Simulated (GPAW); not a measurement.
# Core-hole calculation of the O K edge in Li2TiO3 (Immm), part 3 of 3

How do site, polarisation and core hole shape the O K edge of Li2TiO3 (Immm)?

GPAW 26.7.0; X-ray absorption from dipole matrix elements to empty bands, plane-wave PAW LDA+U.

So far. Step 6 (Spectrum with FCH, O atom 2): Main maxima below 24 eV (height): 0.9 eV (1.32), 3.0 eV (1.74), 9.7 eV (1.86) and 12.9 eV (1.28). A K edge sees empty p states; the first features are O p mixed into the empty d states of the Ti neighbours, and the broad ones above probably into the cations' higher empty bands. Ti is d⁰ and octahedral here, so the pair, 2.1 eV apart, is its t₂g and e_g bands.

**7. Spectrum with FCH, O atom 4**

The holes are 5.0 Å apart. The excited electron is left out and a uniform background balances the charge. After the field has converged, empty bands are computed with the density fixed and the dipole matrix elements are summed.

The absorber has 2 Ti at 1.99 Å and 4 Li at 2.13 Å (distorted octahedral, site symmetry mmm).

The input, xas.py:

```python
import numpy as np
from ase import Atoms
from ase.parallel import parprint, paropen
from gpaw import GPAW, PW, FermiDirac, Mixer, MixerDif, setup_paths
from gpaw.test import gen
setup_paths.insert(0, '.')
gen('O', name='fch1s', xcname='LDA', corehole=(1, 0, 1), write_xml=True)
from gpaw.mpi import world
world.barrier()

atoms = Atoms('Ti2O6Li4',
    cell=[[2.947354, -3.987296, 0],
     [2.947354, 3.987296, 0],
     [-1.473677, 1.993648, 4.536655]],
    scaled_positions=[[0, 0, 0],
     [0.5, 0.5, 0],
     [0.102346, 0.25, 0.704692],
     [0.602346, 0.75, 0.704692],
     [0.397654, 0.25, 0.295308],
     [0.897654, 0.75, 0.295308],
     [0.75, 0.25, 0],
     [0.25, 0.75, 0],
     [0.329996, 0, 0.659992],
     [0.829996, 0.5, 0.659992],
     [0.670004, 0, 0.340008],
     [0.170004, 0.5, 0.340008]],
    pbc=True)
atoms.calc = calc = GPAW(legacy_gpaw=True, mode=PW(500), xc='LDA', setups={'Ti': ':d,3', 6: 'fch1s'},
    kpts={'size': (4, 4, 4), 'gamma': True}, occupations=FermiDirac(0.02),
    charge=0, mixer=Mixer(0.05, 8, 50), maxiter=150,
    convergence={'density': 0.0001}, txt='scf.txt')
energy = atoms.get_potential_energy() + calc.get_reference_energy()
ef = calc.get_fermi_level()
out = dict(energy=energy, fermi=ef, forces=atoms.get_forces().tolist())
parprint(f'all-electron energy {energy:.4f} eV, Fermi level {ef:.4f} eV')
ev = np.array([[calc.get_eigenvalues(k, s) for k in range(len(calc.get_ibz_k_points()))] for s in range(calc.get_number_of_spins())])
out['homo'], out['lumo'], out['counts'] = ev[ev < ef].max(), ev[ev > ef].min(), sorted(set((ev < ef).sum((0, 2)).tolist()))
out['filled'] = (ev[:, 0] < ef).sum(1).tolist()

from ase.units import Ha
from gpaw.xas import dipole_matrix_elements
nb = int(calc.get_number_of_electrons() / 2) + 77
top, nb = nb, nb + 8 + nb // 12
nscf = calc.fixed_density(kpts={'size': (5, 5, 5), 'gamma': True}, nbands=nb,
    convergence={'bands': top, 'eigenstates': 1e-5}, maxiter=60, txt='nscf.txt')
cell = atoms.cell.array
ops = [cell.T @ U.T @ np.linalg.inv(cell.T) for U in nscf.wfs.kd.symmetry.op_scc]
filled = [32]  # bands filled in the ground state, by spin
E = np.arange(-6, 34, 0.1)
fwhm = np.interp(E, [4, 25], [0.9, 3.5])
Y, X, zero, highest = 0, 0, 1e9, 1e9
for spin in range(nscf.get_number_of_spins()):
    wfs = nscf.wfs
    A = dipole_matrix_elements(wfs.setups[6])
    eps = np.zeros((wfs.kd.nibzkpts, nb))
    d = np.zeros((3, A.shape[1], wfs.kd.nibzkpts, nb), complex)
    for kpt in wfs.kpt_u:
        if kpt.s == spin and 6 in kpt.P_ani:
            eps[kpt.k] = kpt.eps_n * Ha
            d[:, :, kpt.k] = (kpt.weight * wfs.nspins / 2) ** 0.5 * np.inner(A, kpt.P_ani[6])
    world.sum(eps)
    world.sum(d)
    T = np.einsum('amkn,bmkn->abkn', d, d.conj()).real
    T = sum(np.einsum('ai,ijkn,bj->abkn', R, T, R) for R in ops) / len(ops)
    empty = np.ones_like(eps, bool) & (np.arange(nb) >= filled[spin])
    zero, highest = min(zero, eps[empty].min()), min(highest, eps[:, top - 1].min())
    lines = [(eps, T, empty)] if spin == 0 else lines + [(eps, T, empty)]
for eps, T, empty in lines:
    f = np.einsum('aakn->akn', T).reshape(3, -1)
    x = eps.ravel() - zero
    w = np.interp(x, E, fwhm) / 2.35482
    g = np.exp(-0.5 * ((E[:, None] - x) / w) ** 2) / (w * (2 * np.pi) ** 0.5)
    Y = Y + (f * empty.ravel()) @ g.T
    X = X + (f * ~empty.ravel()) @ g.T
out.update(E=E.round(2).tolist(), xas=Y.tolist(), xes=X.tolist(), zero=zero, valid=highest - zero, nk=len(eps), nb=nb)
for i in range(0, len(E), 10):
    parprint(f'{E[i]:7.2f}', *(f'{v:10.3e}' for v in Y[:, i]))
import json
with paropen('out.json', 'w') as f:
    json.dump(out, f)
```

Launch:

```console
> OMP_NUM_THREADS=1 mpirun -n 2 gpaw python xas.py
```

Numbers of over 12 decimals in the logs are rounded to 6 here.

Output:

```text
Input parameters:
  convergence: {density: 0.0001}
  kpts: {gamma: True,
         size: (4, 4, 4)}
  maxiter: 150
  mixer: {backend: pulay,
          beta: 0.05,
          method: separate,
          nmaxold: 8,
          weight: 50}
  mode: {ecut: 500.0,
         name: pw}
  occupations: {fixmagmom: False,
                name: fermi-dirac,
                width: 0.02}
  setups: {6: fch1s,
           Ti: :d,3}

[...]
*p    :    -0.067100
*d    :     0.000000
--------------------------------

Diagonalizing with gridspacing h=0.050

state   all-electron     PAW
-------------------------------
2s:      -1.594915    -1.596334
2p:      -1.067100    -1.073375
*d:                   -0.060686
*f:                   -0.013559
-------------------------------
all-electron energy -58870.8574 eV, Fermi level 5.4158 eV
[...]
32.00  6.949e-05  1.012e-04  4.882e-05
  33.00  7.296e-05  1.123e-04  5.038e-05
[key lines of the parts left out:]
Converged after 23 iterations.
Dipole moment: (-0.039681, -0.566024, 0.000000) |e|*Ang
Free energy:   -107.742427
Fermi level: 5.41578
```

It took 3.5 min on 2 MPI ranks of Arm Neoverse V1, shared host; peak memory 0.45 GiB; 7.1 min of CPU time.

The O K spectrum, O atom 4, full core hole (charged cell) (energy from the lowest empty level; intensity scaled to a mean of 1 over the first 20 eV; polarised curves are means over the symmetry-equivalent atoms):

| E (eV) | isotropic | ε ∥ x | ε ∥ y | ε ∥ z |
| --- | --- | --- | --- | --- |
| -2.00 | 0.00 | 0.00 | 0.00 | 0.00 |
| -1.25 | 0.00 | 0.00 | 0.00 | 0.00 |
| -0.50 | 0.01 | 0.00 | 0.00 | 0.03 |
| 0.25 | 0.30 | 0.25 | 0.04 | 0.62 |
| 1.00 | 1.32 | 1.87 | 0.10 | 1.98 |
| 1.75 | 1.00 | 1.39 | 0.43 | 1.19 |
| 2.50 | 0.80 | 0.05 | 2.23 | 0.14 |
| 3.25 | 0.79 | 0.00 | 2.22 | 0.15 |
| 4.00 | 1.25 | 0.00 | 3.71 | 0.05 |
| 4.75 | 0.30 | 0.02 | 0.84 | 0.03 |
| 5.50 | 0.20 | 0.13 | 0.36 | 0.11 |
| 6.25 | 0.60 | 0.39 | 0.83 | 0.59 |
| 7.00 | 1.16 | 0.77 | 0.93 | 1.78 |
| 7.75 | 1.58 | 1.15 | 0.72 | 2.86 |
| 8.50 | 1.80 | 1.93 | 0.70 | 2.76 |
| 9.25 | 1.99 | 3.32 | 0.79 | 1.86 |
| 10.00 | 2.12 | 3.53 | 1.32 | 1.51 |
| 10.75 | 1.87 | 2.27 | 2.04 | 1.30 |
| 11.50 | 1.72 | 1.68 | 2.34 | 1.13 |
| 12.25 | 1.62 | 1.51 | 2.02 | 1.34 |
| 13.00 | 1.38 | 1.08 | 1.45 | 1.61 |
| 13.75 | 1.10 | 0.73 | 1.19 | 1.38 |
| 14.50 | 0.84 | 0.59 | 1.04 | 0.88 |
| 15.25 | 0.62 | 0.50 | 0.80 | 0.57 |
| 16.00 | 0.50 | 0.43 | 0.63 | 0.45 |
| 16.75 | 0.46 | 0.38 | 0.63 | 0.37 |
| 17.50 | 0.42 | 0.34 | 0.63 | 0.28 |
| 18.25 | 0.35 | 0.29 | 0.54 | 0.22 |
| 19.00 | 0.29 | 0.26 | 0.42 | 0.19 |
| 19.75 | 0.27 | 0.27 | 0.33 | 0.20 |
| 20.50 | 0.28 | 0.31 | 0.30 | 0.24 |
| 21.25 | 0.33 | 0.35 | 0.30 | 0.33 |
| 22.00 | 0.39 | 0.39 | 0.32 | 0.46 |
| 22.75 | 0.46 | 0.45 | 0.34 | 0.59 |
| 23.50 | 0.54 | 0.53 | 0.38 | 0.71 |
| 24.25 | 0.60 | 0.60 | 0.43 | 0.77 |
| 25.00 | 0.63 | 0.66 | 0.46 | 0.78 |
| 25.75 | 0.65 | 0.68 | 0.49 | 0.79 |
| 26.50 | 0.69 | 0.69 | 0.51 | 0.85 |
| 27.25 | 0.74 | 0.71 | 0.55 | 0.97 |
| 28.00 | 0.82 | 0.75 | 0.60 | 1.10 |
| 28.75 | 0.89 | 0.82 | 0.68 | 1.18 |
| 29.50 | 0.95 | 0.90 | 0.82 | 1.14 |
| 30.25 | 1.01 | 0.97 | 1.02 | 1.02 |
| 31.00 | 1.06 | 1.03 | 1.27 | 0.88 |
| 31.75 | 1.13 | 1.09 | 1.53 | 0.79 |

Main maxima below 24 eV (height): 1.3 eV (1.45), 2.8 eV (0.92), 4.0 eV (1.25) and 9.9 eV (2.13). A K edge sees empty p states; the first features are O p mixed into the empty d states of the Ti neighbours, and the broad ones above probably into the cations' higher empty bands.

The hole costs E(hole) − E(ground) = 527.49 eV, and the lowest empty level of the hole cell on the spectrum's mesh lies at 6.41 eV, which puts the zero at 533.89 eV. With the free-atom term of -8.83 eV for this edge, the photon energy is 525.06 eV.

**8. Reference energy of the cell**

The cell and mesh change for the next run, so it gets a reference energy of its own.

The input, scf.py:

```python
import numpy as np
from ase import Atoms
from ase.parallel import parprint, paropen
from gpaw import GPAW, PW, FermiDirac, Mixer, MixerDif, setup_paths
from gpaw.test import gen
setup_paths.insert(0, '.')
gen('O', name='nch1s', xcname='LDA', corehole=(1, 0, 0), write_xml=True)
from gpaw.mpi import world
world.barrier()

atoms = Atoms('TiO3Li2',
    cell=[[-2.947354, 0, 0],
     [0, 3.987296, 0],
     [1.473677, -1.993648, -4.536655]],
    scaled_positions=[[0, 0, 0],
     [0.647654, 0.147654, 0.295308],
     [0.352346, 0.852346, 0.704692],
     [0, 0.5, 0],
     [0.670004, 0.670004, 0.340008],
     [0.329996, 0.329996, 0.659992]],
    pbc=True)
atoms.calc = calc = GPAW(legacy_gpaw=True, mode=PW(500), xc='LDA', setups={'Ti': ':d,3', 1: 'nch1s'},
    kpts={'size': (6, 6, 6), 'gamma': True}, occupations=FermiDirac(0.02),
    charge=0, mixer=Mixer(0.05, 8, 50), maxiter=150,
    convergence={'density': 0.0001}, txt='scf.txt')
energy = atoms.get_potential_energy() + calc.get_reference_energy()
ef = calc.get_fermi_level()
out = dict(energy=energy, fermi=ef, forces=atoms.get_forces().tolist())
parprint(f'all-electron energy {energy:.4f} eV, Fermi level {ef:.4f} eV')
ev = np.array([[calc.get_eigenvalues(k, s) for k in range(len(calc.get_ibz_k_points()))] for s in range(calc.get_number_of_spins())])
out['homo'], out['lumo'], out['counts'] = ev[ev < ef].max(), ev[ev > ef].min(), sorted(set((ev < ef).sum((0, 2)).tolist()))
out['filled'] = (ev[:, 0] < ef).sum(1).tolist()
import json
with paropen('out.json', 'w') as f:
    json.dump(out, f)
```

Launch:

```console
> OMP_NUM_THREADS=1 mpirun -n 2 gpaw python scf.py
```

Output:

```text
Input parameters:
  convergence: {density: 0.0001}
  kpts: {gamma: True,
         size: (6, 6, 6)}
  maxiter: 150
  mixer: {backend: pulay,
          beta: 0.05,
          method: separate,
          nmaxold: 8,
          weight: 50}
  mode: {ecut: 500.0,
         name: pw}
  occupations: {fixmagmom: False,
                name: fermi-dirac,
                width: 0.02}
  setups: {1: nch1s,
           Ti: :d,3}

[...]
<dir> UserWarning: Initial realspace grid (16,21,27) inconsistent with symmetries.
  warnings.warn(
<dir> UserWarning: Using symmetrized grid: (27,27,27).

  warnings.warn('Using symmetrized grid: ({},{},{}).\n'.format(*N_c))
<dir> UserWarning: Initial realspace grid (16,21,27) inconsistent with symmetries.
  warnings.warn(
<dir> UserWarning: Using symmetrized grid: (27,27,27).

  warnings.warn('Using symmetrized grid: ({},{},{}).\n'.format(*N_c))
all-electron energy -29699.1742 eV, Fermi level 5.3453 eV
[key lines of the parts left out:]
Converged after 19 iterations.
Dipole moment: (-0.000000, -0.000000, 0.000000) |e|*Ang
Free energy:    -42.283309
Fermi level: 5.34528
```

Wall time 45 s (2 MPI ranks); peak memory 0.23 GiB; 91 s of CPU time.

**9. Spectrum with FCH, O atom 2**

A smaller cell brings the holes closer; here they are 2.9 Å apart.

Changed against the first core-hole run: supercell atoms from 12 to 6; the field's mesh follows (4×4×4 to 6×6×6).

xas.py, as its differences from that of step 7:

```diff
@@ -10,21 +10,15 @@
 
-atoms = Atoms('Ti2O6Li4',
-    cell=[[2.947354, -3.987296, 0],
-     [2.947354, 3.987296, 0],
-     [-1.473677, 1.993648, 4.536655]],
+atoms = Atoms('TiO3Li2',
+    cell=[[-2.947354, 0, 0],
+     [0, 3.987296, 0],
+     [1.473677, -1.993648, -4.536655]],
     scaled_positions=[[0, 0, 0],
-     [0.5, 0.5, 0],
-     [0.102346, 0.25, 0.704692],
-     [0.602346, 0.75, 0.704692],
-     [0.397654, 0.25, 0.295308],
-     [0.897654, 0.75, 0.295308],
-     [0.75, 0.25, 0],
-     [0.25, 0.75, 0],
-     [0.329996, 0, 0.659992],
-     [0.829996, 0.5, 0.659992],
-     [0.670004, 0, 0.340008],
-     [0.170004, 0.5, 0.340008]],
+     [0.647654, 0.147654, 0.295308],
+     [0.352346, 0.852346, 0.704692],
+     [0, 0.5, 0],
+     [0.670004, 0.670004, 0.340008],
+     [0.329996, 0.329996, 0.659992]],
     pbc=True)
-atoms.calc = calc = GPAW(legacy_gpaw=True, mode=PW(500), xc='LDA', setups={'Ti': ':d,3', 6: 'fch1s'},
-    kpts={'size': (4, 4, 4), 'gamma': True}, occupations=FermiDirac(0.02),
+atoms.calc = calc = GPAW(legacy_gpaw=True, mode=PW(500), xc='LDA', setups={'Ti': ':d,3', 1: 'fch1s'},
+    kpts={'size': (6, 6, 6), 'gamma': True}, occupations=FermiDirac(0.02),
     charge=0, mixer=Mixer(0.05, 8, 50), maxiter=150,
@@ -41,9 +35,10 @@
 from gpaw.xas import dipole_matrix_elements
-nb = int(calc.get_number_of_electrons() / 2) + 77
-top, nb = nb, nb + 8 + nb // 12
-nscf = calc.fixed_density(kpts={'size': (5, 5, 5), 'gamma': True}, nbands=nb,
-    convergence={'bands': top, 'eigenstates': 1e-5}, maxiter=60, txt='nscf.txt')
+nb = int(calc.get_number_of_electrons() / 2) + 40
+top = nb
+nscf = calc.fixed_density(kpts={'size': (8, 8, 8), 'gamma': True},
+    convergence={'eigenstates': 1.0}, txt='nscf.txt')
+nscf.diagonalize_full_hamiltonian(nbands=nb)
 cell = atoms.cell.array
 ops = [cell.T @ U.T @ np.linalg.inv(cell.T) for U in nscf.wfs.kd.symmetry.op_scc]
-filled = [32]  # bands filled in the ground state, by spin
+filled = [16]  # bands filled in the ground state, by spin
 E = np.arange(-6, 34, 0.1)
@@ -53,3 +48,3 @@
     wfs = nscf.wfs
-    A = dipole_matrix_elements(wfs.setups[6])
+    A = dipole_matrix_elements(wfs.setups[1])
     eps = np.zeros((wfs.kd.nibzkpts, nb))
@@ -57,5 +52,5 @@
     for kpt in wfs.kpt_u:
-        if kpt.s == spin and 6 in kpt.P_ani:
+        if kpt.s == spin and 1 in kpt.P_ani:
             eps[kpt.k] = kpt.eps_n * Ha
-            d[:, :, kpt.k] = (kpt.weight * wfs.nspins / 2) ** 0.5 * np.inner(A, kpt.P_ani[6])
+            d[:, :, kpt.k] = (kpt.weight * wfs.nspins / 2) ** 0.5 * np.inner(A, kpt.P_ani[1])
     world.sum(eps)
```

Launch:

```console
> OMP_NUM_THREADS=1 mpirun -n 2 gpaw python xas.py
```

Output:

```text
Input parameters:
  convergence: {density: 0.0001}
  kpts: {gamma: True,
         size: (6, 6, 6)}
  maxiter: 150
  mixer: {backend: pulay,
          beta: 0.05,
          method: separate,
          nmaxold: 8,
          weight: 50}
  mode: {ecut: 500.0,
         name: pw}
  occupations: {fixmagmom: False,
                name: fermi-dirac,
                width: 0.02}
  setups: {1: fch1s,
           Ti: :d,3}

[...]
warnings.warn('Using symmetrized grid: ({},{},{}).\n'.format(*N_c))
<dir> UserWarning: Initial realspace grid (16,21,27) inconsistent with symmetries.
  warnings.warn(
<dir> UserWarning: Using symmetrized grid: (27,27,27).

  warnings.warn('Using symmetrized grid: ({},{},{}).\n'.format(*N_c))
all-electron energy -29171.5125 eV, Fermi level 5.5369 eV
[...]
32.00  1.031e-04  7.023e-05  8.383e-05
  33.00  1.149e-04  5.802e-05  8.864e-05
[key lines of the parts left out:]
Converged after 20 iterations.
Dipole moment: (-0.132996, 0.118048, 0.254573) |e|*Ang
Free energy:    -65.288371
Fermi level: 5.53695
```

The job ended after 7.9 min (2 MPI ranks; peak memory 0.51 GiB; 16 min of CPU time).

These settings depart from the first run's and aren't meant as converged.

The scaled spectrum changes by 11 % r.m.s. The highest intensity below 16 eV goes from 9.7 eV (1.86) to 9.1 eV (1.69).

| E (eV) | first run | this run |
| --- | --- | --- |
| -2.0 | 0.00 | 0.00 |
| -0.5 | 0.04 | 0.04 |
| 1.0 | 1.30 | 1.34 |
| 2.5 | 1.02 | 0.94 |
| 4.0 | 0.30 | 0.48 |
| 5.5 | 0.42 | 0.23 |
| 7.0 | 1.44 | 1.25 |
| 8.5 | 1.71 | 1.63 |
| 10.0 | 1.82 | 1.64 |
| 11.5 | 1.20 | 1.41 |
| 13.0 | 1.28 | 1.42 |
| 14.5 | 1.07 | 1.15 |
| 16.0 | 0.68 | 0.74 |
| 17.5 | 0.52 | 0.54 |
| 19.0 | 0.38 | 0.42 |
| 20.5 | 0.30 | 0.32 |
| 22.0 | 0.32 | 0.32 |
| 23.5 | 0.40 | 0.40 |
| 25.0 | 0.51 | 0.50 |
| 26.5 | 0.65 | 0.64 |
| 28.0 | 0.88 | 0.86 |
| 29.5 | 1.13 | 1.09 |
| 31.0 | 1.33 | 1.26 |

**10. With and without the hole**

Both curves are counted from their own zero, so only the shift of weight within the empty states shows.

| E (eV) | no hole | FCH |
| --- | --- | --- |
| -2.0 | 0.00 | 0.00 |
| -1.0 | 0.00 | 0.00 |
| 0.0 | 0.17 | 0.35 |
| 1.0 | 1.44 | 1.30 |
| 2.0 | 0.74 | 0.47 |
| 3.0 | 1.07 | 1.74 |
| 4.0 | 0.96 | 0.30 |
| 5.0 | 0.20 | 0.21 |
| 6.0 | 0.49 | 0.85 |
| 7.0 | 1.03 | 1.44 |
| 8.0 | 1.29 | 1.65 |
| 9.0 | 1.32 | 1.78 |
| 10.0 | 1.52 | 1.82 |
| 11.0 | 1.36 | 1.34 |
| 12.0 | 1.29 | 1.22 |
| 13.0 | 1.50 | 1.28 |
| 14.0 | 1.42 | 1.18 |
| 15.0 | 1.20 | 0.94 |
| 16.0 | 0.92 | 0.68 |
| 17.0 | 0.72 | 0.56 |
| 18.0 | 0.57 | 0.48 |
| 19.0 | 0.44 | 0.38 |
| 20.0 | 0.34 | 0.32 |
| 21.0 | 0.29 | 0.30 |
| 22.0 | 0.29 | 0.32 |
| 23.0 | 0.31 | 0.37 |
| 24.0 | 0.34 | 0.43 |
| 25.0 | 0.37 | 0.51 |
| 26.0 | 0.42 | 0.60 |
| 27.0 | 0.48 | 0.72 |
| 28.0 | 0.58 | 0.88 |
| 29.0 | 0.69 | 1.05 |
| 30.0 | 0.80 | 1.21 |
| 31.0 | 0.90 | 1.33 |
| 32.0 | 0.98 | 1.39 |

With each curve scaled to its own mean, the area from −2 to 6 eV with the hole is 4.6 against 4.9, and the centre of weight from −1 to 20 eV moves by -0.4 eV (first and strongest maxima below 20 eV: 1.2 eV (1.55), 3.5 eV (1.71) and 10.2 eV (1.54) without the hole, 0.9 eV (1.32), 3.0 eV (1.74) and 9.7 eV (1.86) with it); the shape changes all the same, by 30 % r.m.s.

**11. Site by site**

| atom | surroundings | onset shift (eV) | energy of the highest intensity below 16 eV |
| --- | --- | --- | --- |
| 2 | 2 Ti at 1.99 Å, 2 Li at 2.00 Å and 2 Li at 2.22 Å (distorted octahedral, site symmetry mm2) | +0.00 | 9.7 |
| 4 | 2 Ti at 1.99 Å and 4 Li at 2.13 Å (distorted octahedral, site symmetry mmm) | -0.27 | 9.9 |

On one energy scale, from the first site's zero:

| E (eV) | atom 2 | atom 4 |
| --- | --- | --- |
| -2.0 | 0.00 | 0.00 |
| -1.0 | 0.00 | 0.00 |
| 0.0 | 0.35 | 0.32 |
| 1.0 | 1.30 | 1.45 |
| 2.0 | 0.47 | 0.67 |
| 3.0 | 1.74 | 0.79 |
| 4.0 | 0.30 | 1.00 |
| 5.0 | 0.21 | 0.14 |
| 6.0 | 0.85 | 0.62 |
| 7.0 | 1.44 | 1.33 |
| 8.0 | 1.65 | 1.75 |
| 9.0 | 1.78 | 2.00 |
| 10.0 | 1.82 | 2.05 |
| 11.0 | 1.34 | 1.74 |
| 12.0 | 1.22 | 1.62 |
| 13.0 | 1.28 | 1.28 |
| 14.0 | 1.18 | 0.91 |
| 15.0 | 0.94 | 0.62 |
| 16.0 | 0.68 | 0.48 |
| 17.0 | 0.56 | 0.43 |
| 18.0 | 0.48 | 0.34 |
| 19.0 | 0.38 | 0.27 |
| 20.0 | 0.32 | 0.27 |
| 21.0 | 0.30 | 0.33 |
| 22.0 | 0.32 | 0.41 |
| 23.0 | 0.37 | 0.52 |
| 24.0 | 0.43 | 0.60 |
| 25.0 | 0.51 | 0.64 |
| 26.0 | 0.60 | 0.67 |
| 27.0 | 0.72 | 0.74 |
| 28.0 | 0.88 | 0.85 |
| 29.0 | 1.05 | 0.94 |
| 30.0 | 1.21 | 1.01 |
| 31.0 | 1.33 | 1.09 |
| 32.0 | 1.39 | 1.19 |

**12. Results**

| Property | Result |
| --- | --- |
| absorber and edge | O K, atom 2 of the ground-state input (counted from 1) |
| surroundings | 2 Ti at 1.99 Å, 2 Li at 2.00 Å and 2 Li at 2.22 Å (distorted octahedral, site symmetry mm2) |
| highest intensity below 16 eV | 9.7 eV above the zero, height 1.86 |
| photon energy of the zero, with the added terms | 525.3 eV (raw 534.2 eV; LDA puts this hole about 4 eV below PBE, itself good to a few eV) |

The O K edge of atom 2, with 2 Ti at 1.99 Å, 2 Li at 2.00 Å and 2 Li at 2.22 Å (distorted octahedral, site symmetry mm2), has its highest intensity of the first 16 eV at 9.7 eV above the zero, near 535 eV in photon energy (LDA puts this hole about 4 eV below PBE, itself good to a few eV), 1.9 times the mean level of the first 20 eV (Gaussian full width 0.9 eV up to 4 eV, rising linearly to 3.5 eV at 25 eV). The O K spectra of the 2 sites differ in shape by up to 24 % r.m.s. after the best shift, and their zeros spread over 0.27 eV. With each curve scaled to its own mean, the area from −2 to 6 eV with the hole is 4.6 against 4.9, and the centre of weight from −1 to 20 eV moves by -0.4 eV (first and strongest maxima below 20 eV: 1.2 eV (1.55), 3.5 eV (1.71) and 10.2 eV (1.54) without the hole, 0.9 eV (1.32), 3.0 eV (1.74) and 9.7 eV (1.86) with it); the shape changes all the same, by 30 % r.m.s. A cell with holes 2.9 Å apart changes the curve by 11 % r.m.s. (11 % after the best shift). At the O K edge of atom 2 polarisation matters most near 3.0 eV, where the curves differ by 3.0 on this scale. The holes are only 5.0 Å apart, so the shape is probably not converged with cell size; no larger cell was run here. The mesh is coarse (0.30 Å⁻¹ between points), so small maxima may be mesh ripples. The structure is a computed Materials Project entry and may be a hypothetical form.

[Banner, clock and machine lines of the logs are left out without a mark of their own.]

[Logs are printed without paths, hosts, clocks, repeated set-up lines and the standing remarks that a program may print on its own settings, such as how far it seeks lower states.]

[Hosts, paths, dates, database ids (printed as entryN), source tags and the programs' standing remarks are cut or masked in the printed files.]

[Lists of maxima count a maximum above −3 eV only where it reaches 4 % of the highest in the window and stands out from its surroundings by 2 % of it (1.5 % where it reaches 55 %); shoulders and weaker maxima are passed over, and of the rest the first, up to two pre-edge ones and the few strongest are named.]
